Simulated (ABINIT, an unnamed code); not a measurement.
# Rb (Im-3m): phonons and their coupling to the electrons, part 5 of 6

How strong is the electron-phonon coupling in Rb (Im-3m)?

ABINIT 10.8.3; DFT PBE, scalar-relativistic, plane waves, PseudoDojo norm-conserving pseudopotentials.

So far, electron-phonon coupling constant: step 10 (coupling on the Fermi surface) 0.211. Also logarithmic mean frequency weighted by the coupling (K): step 10 30.4. The relaxed cell has a = 5.677 Å (conventional setting).

The database entry behind the starting cell lists a temperature near 78 K, so it need not match the best structure at ambient conditions.

### Step 11. Coupling on the Fermi surface

The same sum with Gaussians of 0.14 eV shows how far λ hangs on the way of summing.

eph.abi reads:

```
# electron-phonon driver
optdriver 7
eph_task 1
getwfk_filepath "nscfo_WFK"
getddb_filepath "all_DDB"
getdvdb_filepath "all_DVDB"
ddb_ngqpt 4 4 4
eph_intmeth 1
eph_fsmear 0.005
eph_fsewin 0.15
symdynmat 0
dipdip 0
dipquad 0
quadquad 0
ph_ngqpt 12 12 12
ph_nqshift 1
ph_qshift 0.0 0.0 0.0
ph_intmeth 1
ph_smear 3.0 meV
ph_ndivsm 8
ph_nqpath 6
ph_qpath 
    0.0 0.0 0.0
    0.5 -0.5 0.5
    0.0 0.0 0.5
    0.0 0.0 0.0
    0.25 0.25 0.25
    0.5 -0.5 0.5
prtphdos 0

# basis, mesh and filling
ecut 20.0
ngkpt 16 16 16
nshiftk 1
shiftk 0.0 0.0 0.0
istwfk *1
occopt 7
tsmear 0.01
nband 10
nstep 100
diemac 1000000.0
prtebands 0
prtgsr 0

# cell and atoms
acell 9.290120454 9.290120454 9.290120454
rprim 
    -0.5773502692 0.5773502692 0.5773502692
    0.5773502692 -0.5773502692 0.5773502692
    0.5773502692 0.5773502692 -0.5773502692
ntypat 1
znucl 37
natom 1
typat 1
xred 
    0.0 0.0 0.0
pp_dirpath "./pseudo"
pseudos "Rb.upf"
```

The run is started by

```
> OMP_NUM_THREADS=1 mpirun -n 4 abinit eph.abi > eph.log
```

eph.abo, the main output file:

```text
[banners, grids, parts of the stress and lines that vanish by symmetry left out]
- input  file    -> eph.abi
- output file    -> eph.abo
- root for input  files -> ephi
- root for output files -> epho

 Symmetries : space group Im -3 m (#229); Bravais cI (body-center cubic)
================================================================================
 Values of the parameters that define the memory need of the present run
     intxc =       0    ionmov =       0      iscf =       7    lmnmax =       7
     lnmax =       7     mgfft =      40  mpssoang =       4    mqgrid =    3001
     natom =       1  nloc_mem =       1    nspden =       1   nspinor =       1
    nsppol =       1      nsym =      48    n1xccc =    2501    ntypat =       1
    occopt =       7   xclevel =       2
-    mband =          10        mffmem =           1         mkmem =          37
       mpw =        2661          nfft =       64000          nkpt =         145
================================================================================
================================================================================

--------------------------------------------------------------------------------
------------- Echo of variables that govern the present computation ------------
--------------------------------------------------------------------------------
-
- outvars: echo of selected default values
-   iomode0 =  0 , fftalg0 =312 , wfoptalg0 =  0
-
- outvars: echo of global parameters not present in the input file
-  max_nthreads =    1
-
 -outvars: echo values of preprocessed input variables --------
            acell      9.2901204540E+00  9.2901204540E+00  9.2901204540E+00 Bohr
              amu      8.54678000E+01
        ddb_ngqpt        4    4    4
           dipdip           0
          dipquad           0
             ecut      2.00000000E+01 Hartree
       eph_fsewin      1.50000000E-01 Hartree
       eph_fsmear      5.00000000E-03 Hartree
      eph_intmeth           1
-          fftalg         312
           istwfk        1    0    0    0    0    0    0    0    1    0
                         0    0    0    0    0    0    0    0    0    0
                         0    0    0    0    0    0    0    0    0    0
                         0    0    0    0    0    0    0    0    0    0
                         0    0    0    0    0    0    0    0    0    0
                       outvar_i_n : Printing only first  50 k-points.
              ixc     -101130
              kpt      0.00000000E+00  0.00000000E+00  0.00000000E+00
                       6.25000000E-02  0.00000000E+00  0.00000000E+00
                       1.25000000E-01  0.00000000E+00  0.00000000E+00
                       1.87500000E-01  0.00000000E+00  0.00000000E+00
                       [...]
                       outvar_i_n : Printing only first  50 k-points.
         kptrlatt       16    0    0      0   16    0      0    0   16
          kptrlen      1.48641927E+02
P           mkmem          37
            natom           1
            nband          10
            ngfft          40      40      40
             nkpt         145
            nstep         100
             nsym          48
           ntypat           1
              occ      2.000000  2.000000  2.000000  2.000000  1.000000  0.000000
                       0.000000  0.000000  0.000000  0.000000
                       2.000000  2.000000  2.000000  2.000000  1.000000  0.000000
                       0.000000  0.000000  0.000000  0.000000
                       [...]
                       prtocc : prtvol=0, do not print more k-points.
           occopt           7
        optdriver           7
       ph_intmeth        1
        ph_ndivsm           8
         ph_ngqpt       12   12   12
        ph_nqpath           6
         ph_smear      1.10247967E-04 Hartree
        prtebands           0
           prtgsr           0
         prtphdos           0
         quadquad           0
            rprim     -5.7735026920E-01  5.7735026920E-01  5.7735026920E-01
                       5.7735026920E-01 -5.7735026920E-01  5.7735026920E-01
                       5.7735026920E-01  5.7735026920E-01 -5.7735026920E-01
          spgroup         229
        symdynmat        0
           symrel      1  0  0   0  1  0   0  0  1      -1  0  0   0 -1  0   0  0 -1
                      -1 -1 -1   0  0  1   0  1  0       1  1  1   0  0 -1   0 -1  0
                       0  1  0   1  0  0  -1 -1 -1       0 -1  0  -1  0  0   1  1  1
                       0  0  1  -1 -1 -1   1  0  0       0  0 -1   1  1  1  -1  0  0
                       [...]
            typat      1
              wtk        0.00024    0.00293    0.00293    0.00293    0.00293    0.00293
                         0.00293    0.00293    0.00146    0.00586    0.01172    0.01172
                         0.01172    0.01172    0.01172    0.01172    0.00586    0.01172
                         0.01172    0.01172    0.01172    0.00586    0.00586    0.01172
                       [...]
                       outvars : Printing only first  50 k-points.
            znucl       37.00000

================================================================================

 chkinp: Checking input parameters for consistency.

================================================================================
== DATASET  1 ==================================================================
-   mpi_nproc: 4, omp_nthreads: 1 (-1 if OMP is not activated)

--- !DatasetInfo
iteration_state: {dtset: 1, }
dimensions: {natom: 1, nkpt: 145, mband: 10, nsppol: 1, nspinor: 1, nspden: 1, mpw: 2661, }
cutoff_energies: {ecut:  20.0, pawecutdg:  -1.0, }
electrons: {nelect:   9.00000000E+00, charge:   0.00000000E+00, occopt:   7.00000000E+00, tsmear:   1.00000000E-02, }
meta: {optdriver: 7, eph_task: 1, }
...

 mkfilename: getwfk from: nscfo_WFK

 mkfilename: getddb from: all_DDB

 mkfilename: getdvdb from: all_DVDB

- Reading GS states from WFK file: nscfo_WFK
- Reading DDB from file: all_DDB
- Reading DVDB from file: all_DVDB

  ==== Info on the Cryst% object ====
 Real(R)+Recip(G) space primitive vectors, cartesian coordinates (Bohr,Bohr^-1):
 R(1)= -5.3636535  5.3636535  5.3636535  G(1)=  0.0000000  0.0932200  0.0932200
 R(2)=  5.3636535 -5.3636535  5.3636535  G(2)=  0.0932200  0.0000000  0.0932200
 R(3)=  5.3636535  5.3636535 -5.3636535  G(3)=  0.0932200  0.0932200  0.0000000
 Unit cell volume ucvol=  6.1722306E+02 bohr^3
 Angles (23,13,12)=  1.09471221E+02  1.09471221E+02  1.09471221E+02 degrees
 Time-reversal symmetry is present
 Reduced atomic positions [iatom, xred, symbol]:
    1)    0.0000000  0.0000000  0.0000000  Rb

 DDB file with 8 blocks has been read.
- Cannot find dielectric tensor and Born effective charges in DDB file: all_DDB
 Values initialized with zeros.
- Cannot find quadrupole tensor in DDB file: all_DDB
 Values initialized with zeros.
       Homogeneous q point set in the B.Z.
 Grid q points  :       64
  1)   0.00000000E+00  0.00000000E+00  0.00000000E+00
  2)   2.50000000E-01  0.00000000E+00  0.00000000E+00
  3)   5.00000000E-01  0.00000000E+00  0.00000000E+00
  4)  -2.50000000E-01  0.00000000E+00  0.00000000E+00
  5)   0.00000000E+00  2.50000000E-01  0.00000000E+00
  6)   2.50000000E-01  2.50000000E-01  0.00000000E+00
  7)   5.00000000E-01  2.50000000E-01  0.00000000E+00
  8)  -2.50000000E-01  2.50000000E-01  0.00000000E+00
  9)   0.00000000E+00  5.00000000E-01  0.00000000E+00
 10)   2.50000000E-01  5.00000000E-01  0.00000000E+00
 11)   5.00000000E-01  5.00000000E-01  0.00000000E+00
 12)  -2.50000000E-01  5.00000000E-01  0.00000000E+00
 13)   0.00000000E+00 -2.50000000E-01  0.00000000E+00
 14)   2.50000000E-01 -2.50000000E-01  0.00000000E+00
[...]
58)   2.50000000E-01  5.00000000E-01 -2.50000000E-01
 59)   5.00000000E-01  5.00000000E-01 -2.50000000E-01
 60)  -2.50000000E-01  5.00000000E-01 -2.50000000E-01
 61)   0.00000000E+00 -2.50000000E-01 -2.50000000E-01
 62)   2.50000000E-01 -2.50000000E-01 -2.50000000E-01
 63)   5.00000000E-01 -2.50000000E-01 -2.50000000E-01
 64)  -2.50000000E-01 -2.50000000E-01 -2.50000000E-01

 The interatomic forces have been obtained

--- Pseudopotential description ------------------------------------------------
- pspini: atom type   1  psp file is ./pseudo/Rb.upf

   3.05146072E+02                                ecore*ucvol(ha*bohr**3)
--------------------------------------------------------------------------------

 Linear tetrahedron method.
 Mesh step:  10.0 (meV) with npts: 3831
 From emin: -31.3 to emax:   7.0 (eV)
 Number of k-points in the IBZ: 145
 Fermi level:   4.76265084E-01 (eV)
 Total electron DOS at Fermi level in states/eV:   9.17187105E-01
 Total number of electrons at eF:    9.0

- Writing electron DOS to file: epho_EDOS

 ==== Fermi surface info ====
 FS integration done with gaussian method and broadening:  0.1 (meV)
 Total number of k-points in the full mesh: 4096
 For spin: 1
    Number of BZ k-points close to the Fermi surface: 4096 [100.0 %]
    Maximum number of bands crossing the Fermi level: 5
    min band: 5
    Max band: 9

 q-point =    0.000000E+00    0.000000E+00    0.000000E+00
 Mode number    Frequency (Ha)  Linewidth (Ha)  Lambda(q,n)
    1        0.000000E+00    0.000000E+00    0.000000E+00
    2        0.000000E+00    0.000000E+00    0.000000E+00
    3        0.000000E+00    0.000000E+00    0.000000E+00

 q-point =    2.500000E-01    0.000000E+00    0.000000E+00
 Mode number    Frequency (Ha)  Linewidth (Ha)  Lambda(q,n)
    1        3.001888E-05    1.159102E-08    1.640491E-01
    2        9.586523E-05    1.833098E-08    2.543929E-02
    3        1.504801E-04    2.481752E-07    1.397789E-01

 q-point =    5.000000E-01    0.000000E+00    0.000000E+00
 Mode number    Frequency (Ha)  Linewidth (Ha)  Lambda(q,n)
    1        4.128453E-05    3.674395E-08    2.749493E-01
    2        1.362548E-04    4.488544E-08    3.083494E-02
    3        2.152797E-04    3.297490E-07    9.074421E-02

 q-point =    2.500000E-01    2.500000E-01    0.000000E+00
 Mode number    Frequency (Ha)  Linewidth (Ha)  Lambda(q,n)
    1        8.210722E-05    3.811122E-08    7.209940E-02
    2        1.501978E-04    5.988992E-08    3.385854E-02
    3        1.971411E-04    2.031234E-07    6.665720E-02

 q-point =    2.500000E-01    2.500000E-01    2.500000E-01
 Mode number    Frequency (Ha)  Linewidth (Ha)  Lambda(q,n)
[...]
q-point =   -2.500000E-01    2.500000E-01    2.500000E-01
 Mode number    Frequency (Ha)  Linewidth (Ha)  Lambda(q,n)
[...]
3        1.514342E-04    2.149179E-07    1.195270E-01

 q-point =    5.000000E-01    5.000000E-01    2.500000E-01
 Mode number    Frequency (Ha)  Linewidth (Ha)  Lambda(q,n)
    1        1.391858E-04    4.659105E-08    3.067287E-02
    2        1.714001E-04    4.202594E-08    1.824471E-02
    3        2.072160E-04    1.649136E-07    4.898367E-02

 q-point =    5.000000E-01    5.000000E-01    5.000000E-01
 Mode number    Frequency (Ha)  Linewidth (Ha)  Lambda(q,n)
    1        2.009803E-04    6.998346E-08    2.209683E-02
    2        2.009803E-04    6.998346E-08    2.209683E-02
    3        2.009803E-04    6.998349E-08    2.209684E-02

 lambda=   0.2048

== END DATASET(S) ==============================================================
================================================================================

 -outvars: echo values of variables after computation
            acell      9.2901204540E+00  9.2901204540E+00  9.2901204540E+00 Bohr
           etotal      0.0000000000E+00
            fcart      0.0000000000E+00  0.0000000000E+00  0.0000000000E+00
           strten      0.0000000000E+00  0.0000000000E+00  0.0000000000E+00
================================================================================
```

This step gave:

- electron-phonon coupling constant: 0.2048
- logarithmic mean frequency weighted by the coupling: 30.8 K

Couplings of single modes at the solved wavevectors; frequencies and widths converted from Hartree. Mode couplings:

```csv
q (fractions),mode,frequency (cm⁻¹),lambda,linewidth (GHz)
0.25 0 0,1,6.6,0.164,0.08
0.25 0 0,2,21,0.0254,0.12
0.25 0 0,3,33,0.1398,1.63
0.5 0 0,1,9.1,0.2749,0.24
0.5 0 0,2,29.9,0.0308,0.3
0.5 0 0,3,47.2,0.0907,2.17
0.25 0.25 0,1,18,0.0721,0.25
0.25 0.25 0,2,33,0.0339,0.39
0.25 0.25 0,3,43.3,0.0667,1.34
0.25 0.25 0.25,1,35.2,0.0571,0.76
0.25 0.25 0.25,2,35.2,0.0571,0.76
0.25 0.25 0.25,3,35.2,0.0571,0.76
-0.25 0.25 0.25,1,30.4,0.0277,0.27
-0.25 0.25 0.25,2,30.4,0.0277,0.27
-0.25 0.25 0.25,3,33.2,0.1195,1.41
0.5 0.5 0.25,1,30.5,0.0307,0.31
0.5 0.5 0.25,2,37.6,0.0182,0.28
0.5 0.5 0.25,3,45.5,0.049,1.09
0.5 0.5 0.5,1,44.1,0.0221,0.46
0.5 0.5 0.5,2,44.1,0.0221,0.46
0.5 0.5 0.5,3,44.1,0.0221,0.46
```

ω_log is not in the output file: it is worked out here from the mode couplings with the weights of the stars. The run also writes an interpolated α²F; it is smeared by 3 meV, which distorts soft spectra, and is not used here.

λ sums to 0.20 on the q mesh, where the acoustic modes at Γ count as zero, against 0.21 by tetrahedra; the strongest single coupling, 0.27, is that of mode 1 at q = (0.5 0 0).

### Step 12. Coupling on the Fermi surface

The same sum with Gaussians of 0.27 eV shows how far λ hangs on the way of summing.

eph.abi, as its differences from that of step 11:

```diff
@@ -8,3 +8,3 @@
 eph_intmeth 1
-eph_fsmear 0.005
+eph_fsmear 0.01
 eph_fsewin 0.15
```

eph.abo, the main output file:

```text
[banners, grids, parts of the stress and lines that vanish by symmetry left out]
- input  file    -> eph.abi
- output file    -> eph.abo
- root for input  files -> ephi
[...]
Symmetries : space group Im -3 m (#229); Bravais cI (body-center cubic)
[...]
mpw =        2661          nfft =       64000          nkpt =         145
[...]
== DATASET  1 ==================================================================
[...]
cutoff_energies: {ecut:  20.0, pawecutdg:  -1.0, }
[...]
Total number of k-points in the full mesh: 4096
[...]
lambda=   0.1961
[...]
fcart      0.0000000000E+00  0.0000000000E+00  0.0000000000E+00
           strten      0.0000000000E+00  0.0000000000E+00  0.0000000000E+00
================================================================================

[key lines of the parts left out:]
Fermi level:   4.76265084E-01 (eV)
```

Read from the output:

```
electron-phonon coupling constant                   : 0.1961
logarithmic mean frequency weighted by the coupling : 29.9 K
```

Couplings of single modes at the solved wavevectors; frequencies and widths converted from Hartree. Mode couplings:

```
  q (fractions)  mode  frequency (cm⁻¹)  lambda  linewidth (GHz)
       0.25 0 0     1               6.6  0.2059              0.1
       0.25 0 0     2                21  0.0299             0.14
       0.25 0 0     3                33   0.123             1.44
        0.5 0 0     1               9.1  0.2122             0.19
        0.5 0 0     2              29.9  0.0218             0.21
        0.5 0 0     3              47.2  0.0799             1.91
    0.25 0.25 0     1                18  0.0563              0.2
    0.25 0.25 0     2                33   0.033             0.38
    0.25 0.25 0     3              43.3  0.0697              1.4
 0.25 0.25 0.25     1              35.2  0.0524              0.7
 0.25 0.25 0.25     2              35.2  0.0524              0.7
 0.25 0.25 0.25     3              35.2  0.0524              0.7
-0.25 0.25 0.25     1              30.4  0.0267             0.26
-0.25 0.25 0.25     2              30.4  0.0267             0.26
-0.25 0.25 0.25     3              33.2  0.1127             1.33
   0.5 0.5 0.25     1              30.5  0.0315             0.31
   0.5 0.5 0.25     2              37.6  0.0201             0.31
   0.5 0.5 0.25     3              45.5  0.0467             1.03
    0.5 0.5 0.5     1              44.1  0.0187             0.39
    0.5 0.5 0.5     2              44.1  0.0187             0.39
    0.5 0.5 0.5     3              44.1  0.0187             0.39
```

ω_log is not in the output file: it is worked out here from the mode couplings with the weights of the stars. The run also writes an interpolated α²F; it is smeared by 3 meV, which distorts soft spectra, and is not used here.

λ sums to 0.20 on the q mesh, where the acoustic modes at Γ count as zero, against 0.21 by tetrahedra; the strongest single coupling, 0.21, is that of mode 1 at q = (0.5 0 0).

### Step 13. The ways of summing compared

On a dense enough mesh, tetrahedra and narrow Gaussians give the same coupling.

λ by way of summing:

```
Fermi-surface sums  lambda (q mesh)  ω_log (K)
        tetrahedra           0.2106       30.4
 Gaussian 0.005 Ha           0.2048       30.8
  Gaussian 0.01 Ha           0.1961       29.9
```

On the q mesh λ spans 0.20 to 0.21, so the totals agree within 7 %; the q mesh is not tested by this.

[end of part 5 of 6]

[Host names and launcher messages were left out of these logs when they were recorded.]

[Logs are printed without paths, hosts, clocks, repeated set-up lines and the standing remarks that a program may print on its own settings, such as how far it seeks lower states.]

[Hosts, paths, dates, database ids (printed as entryN), source tags and the programs' standing remarks are cut or masked in the printed files.]
